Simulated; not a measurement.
# Angle-resolved view of the (111) face of rock-salt TaC (slab Ta6C5), part 3 of 4

Wanted: the bands by layer, the work function or ionisation potential, and valence spectra of the (111) face of rock-salt TaC (slab Ta6C5).

DFT, PBE, plane-wave PAW, default files, scalar-relativistic (the session's first sound run).

So far, work function, upper face (eV): step 3 (relaxation) 4.73.

### Step 4. Layer-resolved bands, DOS and potential (continued)

Regions along c: top from 16.7 to 23.8 Å, middle from 10.3 to 16.5 Å.

States with weight above 0.08 nearest the zero at K of the zone, within the window kept, -8.0 to 1.4 eV (levels that the program groups as degenerate share a row):

| E (eV) | weight, total | weight, top | weight, middle |
| --- | --- | --- | --- |
| -4.87 | 1.00 | 0.17 | 0.66 |
| -4.82 | 1.00 | 0.26 | 0.48 |
| -4.51 | 1.00 | 0.08 | 0.83 |
| -4.49 | 2.00 | 0.33 | 1.23 |
| -4.26 | 2.00 | 0.95 | 0.08 |
| -0.78 | 1.00 | 0.50 | 0.01 |
| -0.78 | 1.00 | 0.50 | 0.01 |
| -0.32 | 2.00 | 0.95 | 0.10 |
| 0.93 | 2.00 | 0.41 | 1.17 |
| 1.10 | 1.00 | 0.10 | 0.77 |

States with weight above 0.08 nearest the zero at Γ of the zone, within the window kept, -8.0 to 1.4 eV (levels that the program groups as degenerate share a row):

| E (eV) | weight, total | weight, top | weight, middle |
| --- | --- | --- | --- |
| -1.62 | 2.00 | 0.50 | 0.95 |
| -1.38 | 1.00 | 0.27 | 0.45 |
| -0.98 | 2.00 | 0.40 | 1.17 |
| -0.71 | 1.00 | 0.49 | 0.02 |
| -0.65 | 1.00 | 0.47 | 0.05 |
| -0.23 | 2.00 | 0.66 | 0.61 |
| 0.32 | 2.00 | 0.53 | 0.93 |
| 0.37 | 1.00 | 0.17 | 0.62 |
| 1.02 | 2.00 | 0.57 | 0.79 |
| 1.06 | 1.00 | 0.19 | 0.58 |

States with weight above 0.08 nearest the zero at M of the zone, within the window kept, -8.0 to 1.4 eV (levels that the program groups as degenerate share a row):

| E (eV) | weight, total | weight, top | weight, middle |
| --- | --- | --- | --- |
| -4.12 | 1.00 | 0.34 | 0.32 |
| -3.98 | 1.00 | 0.42 | 0.13 |
| -3.96 | 1.00 | 0.41 | 0.17 |
| -3.02 | 1.00 | 0.22 | 0.54 |
| -2.10 | 1.00 | 0.13 | 0.72 |
| -1.55 | 1.00 | 0.14 | 0.69 |
| -0.86 | 1.00 | 0.22 | 0.53 |
| 0.08 | 1.00 | 0.49 | 0.02 |
| 0.10 | 1.00 | 0.50 | 0.01 |
| 0.65 | 1.00 | 0.22 | 0.55 |

The largest force component on a free atom is 0.002 eV/Å, so the atoms are at rest for these settings too. At the Fermi level the DOS is 4.44 states/eV a cell, and on the broadened curves Ta 5d holds 73 % of the total there.

### Step 5. With spin–orbit coupling

This step: DFT, PBE, plane-wave PAW, default files, with spin-orbit coupling.

Spin–orbit coupling splits and shifts levels of heavy atoms, so the bands are solved again with spinors.

input.yaml

```yaml
crystal:
  lattice:
    - [3.1437967492, 0.0, 0.0]
    - [1.5718983746, 2.7226078491, 0.0]
    - [0.0, 0.0, 26.8344964841]
  atoms:
    - { symbol: Ta, position: [0.0, 1.0, 0.7384953059] }
    - { symbol: C, position: [0.6666666667, 0.6666666667, 0.6955345743] }
    - { symbol: Ta, position: [0.3333333333, 0.3333333333, 0.646631113] }
    - { symbol: C, position: [0.0, 0.0, 0.5973974195] }
    - { symbol: Ta, position: [0.6666666667, 0.6666666667, 0.547828348] }
    - { symbol: C, position: [0.3333333333, 0.3333333333, 0.5] }
    - { symbol: Ta, position: [0.0, 1.0, 0.452171652] }
    - { symbol: C, position: [0.6666666667, 0.6666666667, 0.4026025805] }
    - { symbol: Ta, position: [0.3333333333, 0.3333333333, 0.353368887] }
    - { symbol: C, position: [0.0, 0.0, 0.3044654257] }
    - { symbol: Ta, position: [0.6666666667, 0.6666666667, 0.2615046941] }
kpoints:
  mp_grid: { grid: [12, 12, 1] }
  band_path:
    path:
      - [0.6666666666667, 0.3333333333333, 0.0]
      - [0.0, 0.0, 0.0]
      - [0.5, 0.0, 0.0]
      - [0.6666666666667, 0.3333333333333, 0.0]
    npoints: 20
scf:
  occupations: { method: fermi_dirac, width: 0.05 }
  n_extra_bands: 20
hamiltonian:
  xc: pbe
  pseudopotentials: { kind: paw_fr }
output:
  forces: true
  write_potential: true
  volumetric_format: []
  fatbands: true
magnetization:
  noncollinear: true
  spin_orbit: true
```

Run with:

```sh
$ dft run input.yaml --threads 2 --pin off --max-ram 6144MiB --backend cpu --events-out ev --progress --plain --runs-dir out
```

Numbers of over 12 decimals in the logs are rounded to 6 here.

Output:

```text
[...]
non-collinear run that drives no moment, with spin-orbit: no starting moment large enough to seed its density (crystal.atoms[].spin), no starting occupations that ask for one, no magnetisation constraint and no magnetic field, so the semilocal B_xc is pinned to zero
Crystal: 11 atoms, lattice volume = 229.685 Å³
Basis set: ecut = 420 eV, 4445 PW (Γ), exchange–correlation on 48×48×360 points (8 copies of the dense FFT grid, shifted against one another)
Bands: 118, of which v1, the nominal top of the filled ones, is band 98 counted from 1 (97 counted from 0)
Symmetry: 12 space group operations + 12 with time reversal
[...]
k-points: 19 of 144
Projection manifold: j_resolved (fully-relativistic pseudo-atomic orbitals)
[...]
SCF iter   1: F=—  HF=-60999.276852 eV  |F-HF|=—  |Δ(HF+E_count)|=         —  Δρ=1.10e-1  dr2=8.53e1  dr2_m=0.00e0 (ungated)  ethr=3.10e-3  |M|=0.00e0 ∫|m|=0.00e0 μB  |m|>n=0.0e0 m-floor=0.0e0 τ_xc=0.0e0  β_m=1.00  ⟨swp⟩=7.4  Hψ=6196  notcnv=0  defer=30
[...]
spin=Noncollinear: LDOS preconditioning applied to the charge; magnetization (m_x, m_y, m_z) channels mix plain (no charge-response kernel on spin).
SCF iter   2: F=—  HF=-60991.961332 eV  |F-HF|=—  |Δ(HF+E_count)|=    7.32e0  Δρ=7.77e-2  dr2=2.73e1  dr2_m=0.00e0 (ungated)  ethr=3.10e-3  |M|=0.00e0 ∫|m|=0.00e0 μB  |m|>n=0.0e0 m-floor=0.0e0 τ_xc=0.0e0  β_m=0.81  ⟨swp⟩=6.6  Hψ=3441  notcnv=0  defer=118
[...]
SCF iter  10: F=-60987.513605 eV  HF=-60987.513605 eV  |F-HF|=5.20e-8  |Δ(HF+E_count)|=   5.42e-8  Δρ=3.98e-6  dr2=8.98e-8  dr2_m=0.00e0 (ungated)  ethr=1.02e-10  |M|=0.00e0 ∫|m|=0.00e0 μB  |m|>n=0.0e0 m-floor=0.0e0 τ_xc=0.0e0  ⟨swp⟩=24.1  Hψ=12161  notcnv=0
SCF 1 converged in 10 iterations: F = -60987.513605 eV  dr2 = 8.98e-8
[...]
SCF converged after 10 iterations
Magnetization: |M| = 0.0000 μB,  M = (+0.0000, +0.0000, +0.0000) μB
Absolute magnetization: 0.0000 μB (∫|m|)
  site 0: m = (+0.0000, +0.0000, +0.0000) μB, |m| = 0.0000 μB  (R = 0.89 Å)
  site 1: m = (+0.0000, +0.0000, +0.0000) μB, |m| = 0.0000 μB  (R = 0.89 Å)
  site 2: m = (+0.0000, +0.0000, +0.0000) μB, |m| = 0.0000 μB  (R = 0.92 Å)
  site 3: m = (+0.0000, +0.0000, +0.0000) μB, |m| = 0.0000 μB  (R = 0.93 Å)
  site 4: m = (+0.0000, +0.0000, +0.0000) μB, |m| = 0.0000 μB  (R = 0.92 Å)
  site 5: m = (+0.0000, +0.0000, +0.0000) μB, |m| = 0.0000 μB  (R = 0.92 Å)
  site 6: m = (+0.0000, +0.0000, +0.0000) μB, |m| = 0.0000 μB  (R = 0.92 Å)
  site 7: m = (+0.0000, +0.0000, +0.0000) μB, |m| = 0.0000 μB  (R = 0.93 Å)
  site 8: m = (+0.0000, +0.0000, +0.0000) μB, |m| = 0.0000 μB  (R = 0.92 Å)
  site 9: m = (+0.0000, +0.0000, +0.0000) μB, |m| = 0.0000 μB  (R = 0.89 Å)
  site 10: m = (+0.0000, +0.0000, +0.0000) μB, |m| = 0.0000 μB  (R = 0.89 Å)
Free energy (F): -60987.513605 eV
[...]
Internal energy: -60987.476611 eV  (E = F + TS)
E sigma→0 (E₀):  -60987.495108 eV
Entropy (-TS):   -0.036994 eV (-3.363 meV/atom)
Fermi energy:    9.060878 eV
[...]
--- Forces (eV/Å), atoms counted from 1 ---
  atom   1  Ta     0.00000000    -0.00000000    -0.04536430
  atom   2  C      0.00000000     0.00000000     0.02268600
  atom   3  Ta     0.00000000     0.00000000     0.01685987
  atom   4  C     -0.00000000     0.00000000    -0.02649503
  atom   5  Ta    -0.00000000    -0.00000000    -0.20967804
  atom   6  C      0.00000000     0.00000000     0.00000000
  atom   7  Ta    -0.00000000     0.00000000     0.20967804
  atom   8  C     -0.00000000    -0.00000000     0.02649503
  atom   9  Ta     0.00000000    -0.00000000    -0.01685987
  atom  10  C      0.00000000    -0.00000000    -0.02268600
  atom  11  Ta     0.00000000     0.00000000     0.04536430
  max |Σ_I F_I| component: 1.39e-17 eV/Å
--- Band table (eV; the first three rows and the last of 19) ---
  k-point 0: bands = [... 94 lower, 8.3716, 8.3716, 8.4417, 8.4417, 8.7951, 8.7951, 8.8549, 8.8549, ... 16 higher]
  k-point 1: bands = [... 94 lower, 8.3107, 8.3107, 8.4456, 8.4456, 8.7280, 8.7280, 8.9577, 8.9577, ... 16 higher]
  k-point 2: bands = [... 94 lower, 8.0622, 8.0622, 8.7339, 8.7339, 8.8730, 8.8730, 9.2763, 9.2763, ... 16 higher]
  k-point 18: bands = [... 94 lower, 8.8909, 8.8909, 9.9891, 9.9891, 10.0004, 10.0004, 10.1585, 10.1585, ... 16 higher]
```

The job ended after 9.9 min (2 threads of Arm Neoverse V2, shared host; peak memory 2 GiB; 20 min of CPU time).

This step gave:

* free energy: -60987.5136 eV
* energy at zero smearing: -60987.4951 eV
* smearing term TS: 0.03699 eV
* Fermi energy: 9.061 eV
* work function, upper face: 4.755 eV
* work function, lower face: 4.755 eV

Electronic bands along the path, in eV, zero at the Fermi level; # counts the bands kept:

| point | #19 | #20 | #21 | #22 | #23 | #24 | #25 | #26 |
| --- | --- | --- | --- | --- | --- | --- | --- | --- |
| K | -0.17 | -0.17 | 0.93 | 0.93 | 0.94 | 0.94 | 1.10 | 1.10 |
| halfway | -0.91 | -0.91 | -0.23 | -0.23 | 0.09 | 0.09 | 0.44 | 0.44 |
| Γ | -0.69 | -0.69 | -0.62 | -0.62 | -0.27 | -0.27 | -0.21 | -0.21 |
| halfway | -1.01 | -1.01 | -0.46 | -0.46 | 0.57 | 0.57 | 0.60 | 0.60 |
| M | 0.05 | 0.05 | 0.07 | 0.07 | 0.65 | 0.65 | 2.00 | 2.00 |
| halfway | -0.14 | -0.14 | 0.02 | 0.02 | 1.22 | 1.22 | 1.83 | 1.83 |
| K | -0.17 | -0.17 | 0.93 | 0.93 | 0.94 | 0.94 | 1.10 | 1.10 |

The two runs compared:

| quantity | this run | base run | difference |
| --- | --- | --- | --- |
| work function, upper face (eV) | 4.7551 | 4.7302 | 0.0249 |
| work function, lower face (eV) | 4.7551 | 4.7302 | 0.0249 |

Of the bands kept, 8 cross the Fermi level on this path (spinor bands, one electron each).

### Step 6. Core holes

This step: DFT, PBE, plane-wave PAW, default files, scalar-relativistic.

System of this step: Ta6C5. The cell holds 44 atoms: 24 Ta and 20 C. Its edges and angles: a = 6.288 Å, b = 6.288 Å, c = 26.834 Å, α = 90.0°, β = 90.0°, γ = 60.0°. It derives from TaC. How the cell was made: not stoichiometric; both faces alike. Regions: L1, 4 atoms (4 Ta); L2, 4 atoms (4 C); L3, 4 atoms (4 Ta); mid, 12 atoms (8 Ta and 4 C); rest, 20 atoms (12 C and 8 Ta). Vacuum lies along c.

Core levels are what XPS measures. Each chosen atom gets a core hole in a self-consistent pass of its own, in a cell repeated 2×2×1 to part the hole from its images.

input.yaml

```yaml
crystal:
  lattice:
    - [6.2875934984, 0.0, 0.0]
    - [3.1437967492, 5.4452156982, 0.0]
    - [0.0, 0.0, 26.8344964841]
  atoms:
    - { symbol: Ta_h, position: [0.0, 0.5, 0.7384953059] }
    - { symbol: Ta, position: [0.0, 1.0, 0.7384953059] }
    - { symbol: Ta, position: [0.5, 0.5, 0.7384953059] }
    - { symbol: Ta, position: [0.5, 1.0, 0.7384953059] }
    - { symbol: C_h, position: [0.3333333333, 0.3333333333, 0.6955345743] }
    - { symbol: C, position: [0.3333333333, 0.8333333333, 0.6955345743] }
    - { symbol: C, position: [0.8333333333, 0.3333333333, 0.6955345743] }
    - { symbol: C, position: [0.8333333333, 0.8333333333, 0.6955345743] }
    - { symbol: Ta_h, position: [0.1666666667, 0.1666666667, 0.646631113] }
    - { symbol: Ta, position: [0.1666666667, 0.6666666667, 0.646631113] }
    - { symbol: Ta, position: [0.6666666667, 0.1666666667, 0.646631113] }
    - { symbol: Ta, position: [0.6666666667, 0.6666666667, 0.646631113] }
    - { symbol: C, position: [0.0, 0.0, 0.5973974195] }
    - { symbol: C, position: [0.0, 0.5, 0.5973974195] }
    - { symbol: C, position: [0.5, 0.0, 0.5973974195] }
    - { symbol: C, position: [0.5, 0.5, 0.5973974195] }
    - { symbol: Ta_h, position: [0.3333333333, 0.3333333333, 0.547828348] }
    - { symbol: Ta, position: [0.3333333333, 0.8333333333, 0.547828348] }
    - { symbol: Ta, position: [0.8333333333, 0.3333333333, 0.547828348] }
    - { symbol: Ta, position: [0.8333333333, 0.8333333333, 0.547828348] }
    - { symbol: C_h, position: [0.1666666667, 0.1666666667, 0.5] }
    - { symbol: C, position: [0.1666666667, 0.6666666667, 0.5] }
    - { symbol: C, position: [0.6666666667, 0.1666666667, 0.5] }
    - { symbol: C, position: [0.6666666667, 0.6666666667, 0.5] }
    - { symbol: Ta, position: [0.0, 0.5, 0.452171652] }
    - { symbol: Ta, position: [0.0, 1.0, 0.452171652] }
    - { symbol: Ta, position: [0.5, 0.5, 0.452171652] }
    - { symbol: Ta, position: [0.5, 1.0, 0.452171652] }
    - { symbol: C, position: [0.3333333333, 0.3333333333, 0.4026025805] }
    - { symbol: C, position: [0.3333333333, 0.8333333333, 0.4026025805] }
    - { symbol: C, position: [0.8333333333, 0.3333333333, 0.4026025805] }
    - { symbol: C, position: [0.8333333333, 0.8333333333, 0.4026025805] }
    - { symbol: Ta, position: [0.1666666667, 0.1666666667, 0.353368887] }
    - { symbol: Ta, position: [0.1666666667, 0.6666666667, 0.353368887] }
    - { symbol: Ta, position: [0.6666666667, 0.1666666667, 0.353368887] }
    - { symbol: Ta, position: [0.6666666667, 0.6666666667, 0.353368887] }
    - { symbol: C, position: [0.0, 0.0, 0.3044654257] }
    - { symbol: C, position: [0.0, 0.5, 0.3044654257] }
    - { symbol: C, position: [0.5, 0.0, 0.3044654257] }
    - { symbol: C, position: [0.5, 0.5, 0.3044654257] }
    - { symbol: Ta, position: [0.3333333333, 0.3333333333, 0.2615046941] }
    - { symbol: Ta, position: [0.3333333333, 0.8333333333, 0.2615046941] }
    - { symbol: Ta, position: [0.8333333333, 0.3333333333, 0.2615046941] }
    - { symbol: Ta, position: [0.8333333333, 0.8333333333, 0.2615046941] }
kpoints:
  mp_grid: { grid: [6, 6, 1] }
scf:
  occupations: { method: fermi_dirac, width: 0.05 }
  n_extra_bands: 10
hamiltonian:
  xc: pbe
  pseudopotentials: { kind: paw }
output:
  forces: true
  write_potential: true
  volumetric_format: []
  core_levels:
    shells: { C_h: "1s", Ta_h: "4f" }
    counted_from: fermi_level
    add_spin: false
```

Output:

```text
scf.n_extra_bands = 10 over 196 filled bands (N_el = 392.0): the run solves 206 bands
Engine: dft, aarch64-unknown-linux-gnu
Pseudopotentials: kind: paw
Pseudopotential: Ta, paw, valence charge 13, recommended cutoff 420 eV (normal), Ta.paw
Pseudopotential: C, paw, valence charge 4, recommended cutoff 420 eV (normal), C.paw
Functional definition: PBE
  parameter kappa = 0.804
  parameter beta = 0.066725
  exchange = pbe_x(kappa = kappa, mu = beta*pi^2/3)
  correlation = pbe_c(beta = beta)
Crystal: 44 atoms, lattice volume = 918.741 Å³
Basis set: ecut = 420 eV, 18017 PW (Γ), exchange–correlation on 90×90×360 points (8 copies of the dense FFT grid, shifted against one another)
Bands: 206, of which v1, the nominal top of the filled ones, is band 196 counted from 1 (195 counted from 0)
Symmetry: 1 space group operations
Space group: P1 (ITA 1), of the structure as read, at distance tolerance 9.7e-5 Å
k-points: 20 of 36 (time reversal used)
Non-local potential: Ta, projectors of the file, l = 0: 3, l = 1: 2, l = 2: 2, l = 3: 1
Non-local potential: C, projectors of the file, l = 0: 2, l = 1: 2, l = 2: 1
PAW form: soft (Blöchl's): semilocal exchange-correlation on the pseudo side does not see the compensation charge
PAW one-centre angular grid: Ta, 590 points (default); XC on 64 Gauss nodes
PAW one-centre angular grid: C, 110 points (default); XC on 64 Gauss nodes
Initial density: superposition of atomic densities (neutral atoms: chi_scale 0, normalization atom), corrected by the library's trained network
Initial wavefunctions: pseudopotential atomic-orbital guess
Functional: x = pbe(κ = 0.804, μ = 0.219515), c = pbe(β = 0.066725)
SCF iter   1: F=—  HF=-243408.799724 eV  |F-HF|=—  |Δ(HF+E_count)|=         —  Δρ=4.30e-3  dr2=1.11e0  ethr=1.77e-3  ⟨swp⟩=7.5  Hψ=19908  notcnv=0
preconditioner: auto → LDOS  [metal: Δε(μ)=0.040 eV  Ē_g=6.252 eV  σ=0.050 eV  W_gap=0.20  n_scr=218 (ndim 8)  ℏωp=17.3 eV  f_vac=0.375  D(μ)=18.12/eV (n_scr^D=94)  β→1.0]
SCF iter   2: F=—  HF=-243408.713551 eV  |F-HF|=—  |Δ(HF+E_count)|=   8.62e-2  Δρ=2.08e-3  dr2=1.26e-1  ethr=2.84e-4  ⟨swp⟩=3.6  Hψ=7035  notcnv=0
SCF iter   3: F=—  HF=-243408.700772 eV  |F-HF|=—  |Δ(HF+E_count)|=   1.28e-2  Δρ=7.21e-4  dr2=3.54e-2  ethr=3.22e-5  ⟨swp⟩=3.0  Hψ=7126  notcnv=0
SCF iter   4: F=—  HF=-243408.697640 eV  |F-HF|=—  |Δ(HF+E_count)|=   3.13e-3  Δρ=2.72e-4  dr2=2.96e-3  ethr=9.03e-6  ⟨swp⟩=2.0  Hψ=5510  notcnv=0
SCF iter   5: F=—  HF=-243408.697324 eV  |F-HF|=—  |Δ(HF+E_count)|=   3.16e-4  Δρ=8.52e-5  dr2=2.56e-4  ethr=7.54e-7  ⟨swp⟩=3.0  Hψ=6765  notcnv=0
SCF iter   6: F=—  HF=-243408.697281 eV  |F-HF|=—  |Δ(HF+E_count)|=   4.32e-5  Δρ=4.55e-5  dr2=3.98e-5  ethr=6.54e-8  ⟨swp⟩=3.1  Hψ=7151  notcnv=0
SCF iter   7: F=—  HF=-243408.696605 eV  |F-HF|=—  |Δ(HF+E_count)|=   6.76e-4  Δρ=1.27e-5  dr2=2.11e-6  ethr=1.01e-8  ⟨swp⟩=2.9  Hψ=7186  notcnv=0
SCF iter   8: F=—  HF=-243408.696605 eV  |F-HF|=—  |Δ(HF+E_count)|=   2.82e-7  Δρ=4.42e-6  dr2=2.80e-7  ethr=5.39e-10  ⟨swp⟩=3.0  Hψ=6938  notcnv=0
SCF iter   9: F=-243408.696605 eV  HF=-243408.696605 eV  |F-HF|=1.09e-8  |Δ(HF+E_count)|=   1.33e-7  Δρ=1.78e-6  dr2=6.00e-8  ethr=2.55e-11  ⟨swp⟩=14.8  Hψ=39276  notcnv=0
SCF 1 converged in 9 iterations: F = -243408.696605 eV  dr2 = 6.00e-8
[...]
WARN: The output density's exchange-correlation potential varies sharply where the density is thin. Do not read a vacuum level from v_tot or v_xc, or from such a field of the output density. On a cell that repeats whose density bears no net charge and no dipole along the vacuum's axis use v_es (v_loc + v_h of the components); under efield.dipole_correction with no amplitude use v_es + v_field, which holds any externa [...]
── core hole 1/5: 4f of Ta_h 0 ──
── 4f of Ta_h 0: 23.693 eV over the cell without the hole, in 13 iterations ──
── core hole 2/5: 1s of C_h 4 ──
── 1s of C_h 4: 282.735 eV over the cell without the hole, in 13 iterations ──
── core hole 3/5: 4f of Ta_h 8 ──
── 4f of Ta_h 8: 24.331 eV over the cell without the hole, in 13 iterations ──
── core hole 4/5: 4f of Ta_h 16 ──
── 4f of Ta_h 16: 24.492 eV over the cell without the hole, in 13 iterations ──
── core hole 5/5: 1s of C_h 20 ──
```

Wall time 36 min (2 threads); peak memory 3.9 GiB.

The run was cut off at the time limit after its SCF loop had closed; no result of it is taken.

(Part 3 of 4 ends here.)

[Logs are printed without paths, hosts, clocks, repeated set-up lines and the standing remarks that a program may print on its own settings, such as how far it seeks lower states.]

[Hosts, paths, dates, database ids (printed as entryN), source tags and the programs' standing remarks are cut or masked in the printed files.]

[Maps of the electrostatic potential energy from the program leave out the sawtooth potential of an applied field or a dipole correction, so their vacuum need not be flat; work functions include it.]
